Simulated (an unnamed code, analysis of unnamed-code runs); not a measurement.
# The complex V_Si-N_Si in Si (Fd-3m) at charge −1

One charge state (−1) of a complex in Si (Fd-3m), run in a cell of 216 host atoms with 1 site emptied and 1 N put on a site of the host.

Main program and level: unnamed code; plane-wave PAW DFT, r2SCAN; relaxation and single points of a defect supercell at fixed charge in a uniform background.

### 1. The structure

The cell holds 215 atoms: 214 Si and 1 N. Cell: a = 16.333 Å, b = 16.333 Å, c = 16.333 Å, α = 90.0°, β = 90.0°, γ = 90.0°. It derives from Si (space group Fd-3m). Nearest the centre at fractional (0.375, 0.375, 0.375): N105 at 1.18 Å, Si16 at 2.97 Å, Si78 at 2.97 Å, Si31 at 2.97 Å, Si106 at 2.97 Å, Si108 at 2.97 Å, Si107 at 2.97 Å, Si35 at 4.03 Å. The cell carries charge −1.

Known beforehand: the electronic dielectric constant, 13.32, and the static one, 13.32, computed on the host (DFPT, PBEsol, on the r2SCAN cell), and a cell off the functional's own equilibrium shifts the ionic part.

The cell's shortest repeat is 16.3 Å.

The total moment is held at 2 μB.

### 2. Geometry, r2SCAN

Random displacements of about 0.05 Å break the site symmetry at the start, so that the relaxation can reach a distorted minimum if there is one. Forces are taken at the zone centre alone. The cell holds 1 electron more than the neutral one, with a uniform background that keeps it neutral on the whole. The moment is locked at 2 μB to get this spin state; other moments, where tried, are runs of their own.

Input file qm1_M2.relax_smeared/input.yaml:

```yaml
crystal:
  lattice:
    - [5.44424623, 0.0, 0.0]
    - [0.0, 5.44424623, 0.0]
    - [0.0, 0.0, 5.44424623]
  atoms:
    - { symbol: Si, position: [0.0, 0.0, 0.0] }
    - { symbol: Si, position: [0.0, 0.5, 0.5] }
    - { symbol: Si, position: [0.5, 0.0, 0.5] }
    - { symbol: Si, position: [0.5, 0.5, 0.0] }
    - { symbol: Si, position: [0.25, 0.25, 0.25] }
    - { symbol: Si, position: [0.25, 0.75, 0.75] }
    - { symbol: Si, position: [0.75, 0.25, 0.75] }
    - { symbol: Si, position: [0.75, 0.75, 0.25] }
  supercell: [3, 3, 3]
  defects: [{ vacancy: 108 }, { substitution: { at: 104, symbol: "N" } }]
total_charge: -1
basis:
  ecutwfc: 500
  xc_grid: 2
hamiltonian:
  xc: r2scan
kpoints:
  mp_grid: { grid: [1, 1, 1] }
magnetization:
  spin_polarized: true
  initial_magnetization: 2
  spin_locking: { lock_magnetization: hard }
scf:
  occupations: { method: fermi_dirac, width: 0.01 }
  max_iter: 60
output:
  forces: true
  charged_corrections:
    epsilon: 13.32
    static_epsilon: 13.32
    defect_position: [0.375, 0.375, 0.375]
relax:
  f_tol: 0.01
  max_steps: 80
  random_displacement: { amplitude: 0.05, seed: 4212 }
checkpoint:
  write: "../qm1_M2.relax_smeared.run"
  compress: false
  write_wavefunctions: true
  write_every: 100000
```

On the command line:

```
> dft run input.yaml --threads 12 --pin off --max-ram 56524MiB --backend cuda --events-out ev --progress --plain --runs-dir out
```

The log of the run:

```text
Warning: This run holds its total moment fixed (magnetization.spin_locking.lock_magnetization: hard) and mixes its density by anderson or broyden (scf.mixing.algorithm, typed or taken by auto). Slabs  [...]
Engine: dft, aarch64-unknown-linux-gnu
[...]
Pseudopotential: Si, paw, valence charge 4, recommended cutoff 500 eV (meta_gga), Si.paw
Pseudopotential: N, paw, valence charge 5, recommended cutoff 500 eV (meta_gga), N.paw
Functional definition: r2SCAN
[...]
Crystal: 215 atoms, lattice volume = 4356.894 Å³
Basis set: ecut = 500 eV, 110699 PW (Γ), exchange–correlation on 240×240×240 points (8 copies of the dense FFT grid, shifted against one another)
Bands: 647, of which v1, the nominal top of the filled ones, is band 431 counted from 1 (430 counted from 0)
[...]
SCF iter   2: F=—  HF=-137124.313850 eV  |F-HF|=—  |Δ(HF+E_count)|=    4.73e0  Δρ=1.82e-2 (↑1.82e-2 ↓1.82e-2)  dr2=6.59e1  dr2_τ=4.02e-1  dr2_m=5.47e-4  M=2.000 μB ∫|m|=2.057 μB  β_m=1.20  ethr=3.10e- [...]
[...]
SCF iter   6: F=—  HF=-137125.601110 eV  |F-HF|=—  |Δ(HF+E_count)|=   3.36e-2  Δρ=1.35e-3 (↑1.21e-3 ↓1.35e-3)  dr2=8.22e-1  dr2_τ=1.11e-3  dr2_m=1.73e-3  M=2.000 μB ∫|m|=2.653 μB  β_m=1.20  ethr=2.77e [...]
preconditioner: auto → Resta (q_TF=auto, 2.083 Å⁻¹)  ε∞=4.9  [insulator: Δε(μ)=0.455 eV  Ē_g=8.366 eV  σ=0.010 eV  W_gap=1.00  n_scr=690 (ndim 8)  ℏωp=16.5 eV  f_vac=0.000  D(μ)=0.00/eV (n_scr^D=0)  ε [...]
spin=Collinear: Resta preconditioning applied to the charge; magnetization (m = ρ↑ − ρ↓) channel mixes plain (no charge-response kernel on spin).
[...]
SCF 1 converged in 19 iterations: F = -137125.624356 eV  dr2 = 1.32e-8
[...]
SCF 2 converged in 7 iterations: F = -137130.485729 eV  dr2 = 6.63e-5
[...]
SCF 9 converged in 2 iterations: F = -137132.605188 eV  dr2 = 1.13e-8
[...]
```

Elapsed: 34 s, on 1 × NVIDIA GB200 with 12 threads of Arm Neoverse V2, shared host; peak memory 6 GiB.

Step by step:

| step | energy less that of the first step (eV) | largest force component (eV/Å) |
| --- | --- | --- |
| 1 | 0.0000 | 2.1796 |
| 3 | -6.5748 | 0.5788 |
| 5 | -6.9677 | 0.0869 |
| 7 | -6.9808 | 0.0125 |
| 8 | -6.9808 | 0.0025 |

The atoms that moved most (Å, from the sites as typed, ahead of the random displacement, the mean shift of all atoms taken out):

| atom | dx | dy | dz | length |
| --- | --- | --- | --- | --- |
| N105 | -0.331 | -0.332 | -0.332 | 0.574 |
| Si16 | 0.151 | 0.151 | -0.341 | 0.402 |
| Si31 | 0.151 | -0.341 | 0.151 | 0.402 |
| Si78 | -0.341 | 0.151 | 0.151 | 0.402 |
| Si108 | -0.084 | -0.084 | 0.196 | 0.229 |
| Si107 | -0.083 | 0.195 | -0.084 | 0.228 |
| Si106 | 0.195 | -0.082 | -0.083 | 0.227 |
| Si99 | -0.128 | 0.022 | 0.130 | 0.183 |

The largest force component ends at 0.0025 eV/Å, within the tolerance of 0.01 eV/Å. The energy fell by 6.98 eV, counted from the randomly displaced start.

Neighbours of the ideal centre at the end:

| atom | distance (Å) |
| --- | --- |
| N105 | 1.753 |
| Si16 | 2.692 |
| Si31 | 2.696 |
| Si78 | 2.697 |
| Si107 | 2.810 |
| Si106 | 2.811 |
| Si108 | 2.813 |
| Si35 | 3.845 |
| Si82 | 3.845 |
| Si36 | 3.848 |
| Si84 | 3.849 |
| Si98 | 3.851 |
| Si99 | 3.852 |

Among the atoms that came to bonding distance: Si16–N105 1.84 Å (from 2.36); Si31–N105 1.84 Å (from 2.36); Si78–N105 1.84 Å (from 2.36).

### 3. Single point

This run also reports how far each state near the gap is spread, and the spin density at the nuclei.

Input file qm1_M2.point/input.yaml:

```yaml
crystal:
  checkpoint: "../qm1_M2.relax_smeared.run"
  host: checkpoint
total_charge: -1
basis:
  ecutwfc: 500
  xc_grid: 2
hamiltonian:
  xc: r2scan
kpoints:
  mp_grid: { grid: [1, 1, 1] }
magnetization:
  spin_polarized: true
  initial_magnetization: 2
  spin_locking: { lock_magnetization: hard }
scf:
  occupations: { method: fermi_dirac, width: 0.01 }
  max_iter: 60
output:
  forces: true
  eigenvalues: true
  charged_corrections:
    epsilon: 13.32
    static_epsilon: 13.32
    defect_position: [0.375, 0.375, 0.375]
  eigenstates: { localisation: true }
  populations: true
  efg: {}
  band_densities: [{ bands: [v1, v1] }, { bands: [c1, c1] }]
  write_density: true
  write_potential: true
  volumetric_format: npy
  elf: true
checkpoint:
  read: "../qm1_M2.relax_smeared.run"
  write: "../qm1_M2.point.run"
  compress: false
  write_wavefunctions: false
  write_every: 100000
```

The log of the run:

```text
[...]
crystal.checkpoint: the structure is that of <dir>, a `relax` run, at its step 8: its result, under r2scan at a charge of -1 e; 215 atoms read, 0 with a starting moment; crystal.structure_sha256 for t [...]
[...]
Crystal: 215 atoms, lattice volume = 4356.894 Å³
Basis set: ecut = 500 eV, 110699 PW (Γ), exchange–correlation on 240×240×240 points (8 copies of the dense FFT grid, shifted against one another)
[...]
SCF iter   1: F=—  HF=-137132.605188 eV  |F-HF|=—  |Δ(HF+E_count)|=         —  Δρ=2.84e-7 (↑2.84e-7 ↓2.82e-7)  dr2=1.12e-8  dr2_τ=4.42e-11  dr2_m=9.74e-12  M=2.000 μB ∫|m|=2.418 μB  β_m=1.20  ethr=4.1 [...]
[...]
SCF 1 converged in 2 iterations: F = -137132.605188 eV  dr2 = 6.48e-9
[...]
SCF converged after 2 iterations
[...]
spilling = 0.009977 (of n_electrons = 862.000000)
--- Band densities, each state counted as filled ---
[...]
```

It took 27 s on 1 × NVIDIA GB200 with 12 threads; peak memory 4.6 GiB; 3.9 min of CPU time.

States next to the filling edge at the first k-point, on the run's own zero (eigenstates.tsv). The participation number counts the atoms that a state is spread over, of 215; bands count from 0.

| spin | band | energy (eV) | occupation | participation | largest share on | share |
| --- | --- | --- | --- | --- | --- | --- |
| down | 424 | 5.457 | 1.00 | 150.0 | Si20 | 0.01 |
| down | 425 | 5.482 | 1.00 | 108.0 | N105 | 0.05 |
| down | 426 | 5.509 | 1.00 | 122.1 | Si128 | 0.02 |
| down | 427 | 5.953 | 1.00 | 197.6 | Si108 | 0.01 |
| down | 428 | 5.953 | 1.00 | 197.5 | Si106 | 0.01 |
| down | 429 | 6.050 | 1.00 | 204.4 | N105 | 0.02 |
| down | 430 | 6.866 | 0.00 | 116.3 | Si16 | 0.03 |
| down | 431 | 6.913 | 0.00 | 167.5 | Si106 | 0.02 |
| down | 432 | 6.913 | 0.00 | 167.6 | Si108 | 0.02 |
| down | 433 | 6.928 | 0.00 | 144.9 | Si106 | 0.04 |
| down | 434 | 6.928 | 0.00 | 145.3 | Si108 | 0.03 |
| up | 426 | 5.495 | 1.00 | 124.0 | Si37 | 0.02 |
| up | 427 | 5.908 | 1.00 | 153.0 | Si106 | 0.04 |
| up | 428 | 5.908 | 1.00 | 153.4 | Si108 | 0.04 |
| up | 429 | 6.036 | 1.00 | 208.2 | N105 | 0.01 |
| up | 430 | 6.380 | 1.00 | 13.5 | Si106 | 0.22 |
| up | 431 | 6.381 | 1.00 | 13.5 | Si108 | 0.22 |
| up | 432 | 6.854 | 0.00 | 113.5 | Si16 | 0.03 |
| up | 433 | 6.912 | 0.00 | 166.0 | Si5 | 0.01 |
| up | 434 | 6.912 | 0.00 | 166.0 | Si148 | 0.01 |
| up | 435 | 6.931 | 0.00 | 176.5 | Si213 | 0.01 |
| up | 436 | 6.934 | 0.00 | 167.0 | Si1 | 0.01 |

Under r2SCAN at the zone centre alone, the highest filled state is spin up, spread over 14 of 215 atoms, and the lowest empty one, 0.47 eV above it, is spin up, spread over 113 of 215 atoms.

The largest moments in the atoms' spheres: Si106 0.17, Si107 0.17, Si108 0.17, Si102 0.02, Si40 0.02, Si39 0.02 μB.

Contact couplings A = (2/3) μ0 ge μB gN μN ρs / (2S h), for each element's most abundant magnetic isotope:

| atom | isotope | distance from the centre (Å) | contact spin density (e/Å³) | A (MHz) |
| --- | --- | --- | --- | --- |
| Si108 | 29Si | 2.81 | 3.90 | -256.9 |
| Si107 | 29Si | 2.81 | 3.90 | -256.6 |
| Si106 | 29Si | 2.81 | 3.89 | -256.3 |
| Si44 | 29Si | 6.14 | 0.227 | -14.9 |
| Si59 | 29Si | 6.14 | 0.227 | -14.9 |
| Si92 | 29Si | 6.14 | 0.227 | -14.9 |
| Si153 | 29Si | 6.14 | 0.226 | -14.9 |
| Si122 | 29Si | 6.14 | 0.226 | -14.9 |
| Si169 | 29Si | 6.15 | 0.226 | -14.9 |
| Si102 | 29Si | 3.93 | 0.198 | -13.0 |

From the caveats of place-levels on the r2SCAN run of this state at the zone centre alone, each cut to its opening words:

- charge −1 (2 μB): its only k-point is the zone centre, where a defect's energies can be off by tenths of an eV or more
- charge −1 (2 μB): its displacements don't fall off away from the defect: farther atoms stand 0.016 Å off the host's places
- charge −1 (2 μB): flagged: stability check not made

### 4. Summary of results

| Property | Result |
| --- | --- |
| charge | −1 |
| total moment | 2.00 μB, locked in the input |
| energy gained in the first finished relaxation of this state as set up | 6.98 eV, from the randomly displaced start |
| largest displacement from the ideal sites | 0.57 Å |
| atoms nearest to the centre | N 1.75, Si 2.69, Si 2.70, Si 2.70, Si 2.81, Si 2.81, Si 2.81 Å |
| correction by place-levels, image charge and alignment (r2SCAN) | 0.17 eV |
| highest filled state at the first k-point | spin up, spread over 14 of 215 atoms |
| lowest empty state at the first k-point | 0.47 eV above it, spin up, spread over 113 of 215 atoms |
| largest contact hyperfine coupling | -257 MHz (29Si, Si108) |

What this shows: At charge −1 the cell relaxes by 6.98 eV from its start (a figure that depends in part on that start) in its first finished relaxation; after the last one (r2SCAN) atoms stand up to 0.57 Å from the ideal sites; at the first k-point the highest filled state is spread over 14 of 215 atoms and the lowest empty one lies 0.47 eV above it. place-levels (r2SCAN) holds charge −1 at 2 μB (lowest) and 0 μB (0.05 eV over the lowest), and puts (0/−1) at 0.61 eV above the valence top, with a gap of 0.77 eV. The energy fell by 6.981 eV from the randomly displaced start; against the sites as typed, N105 ends farthest off, by 0.57 Å, once the mean shift is taken out. Against a neutral run at the same places, place-levels reads the difference in charge as narrow (2.76 Å where it is widest against the cell, wide from 2.83 Å); the carrier so read can be that of either run. Limits: r2SCAN makes the gap too small and tends to spread out bound carriers.

[Logs are printed without paths, hosts, clocks, repeated set-up lines and the standing remarks that a program may print on its own settings, such as how far it seeks lower states.]

[Hosts, paths, dates, database ids (printed as entryN), source tags and the programs' standing remarks are cut or masked in the printed files.]

[A defect's name tells the site on which it was built; relaxed atoms can leave that site.]

[For some hosts the program warned that the k-mesh of the response run may be too coarse for force constants and the static dielectric constant; such warnings are not shown here.]
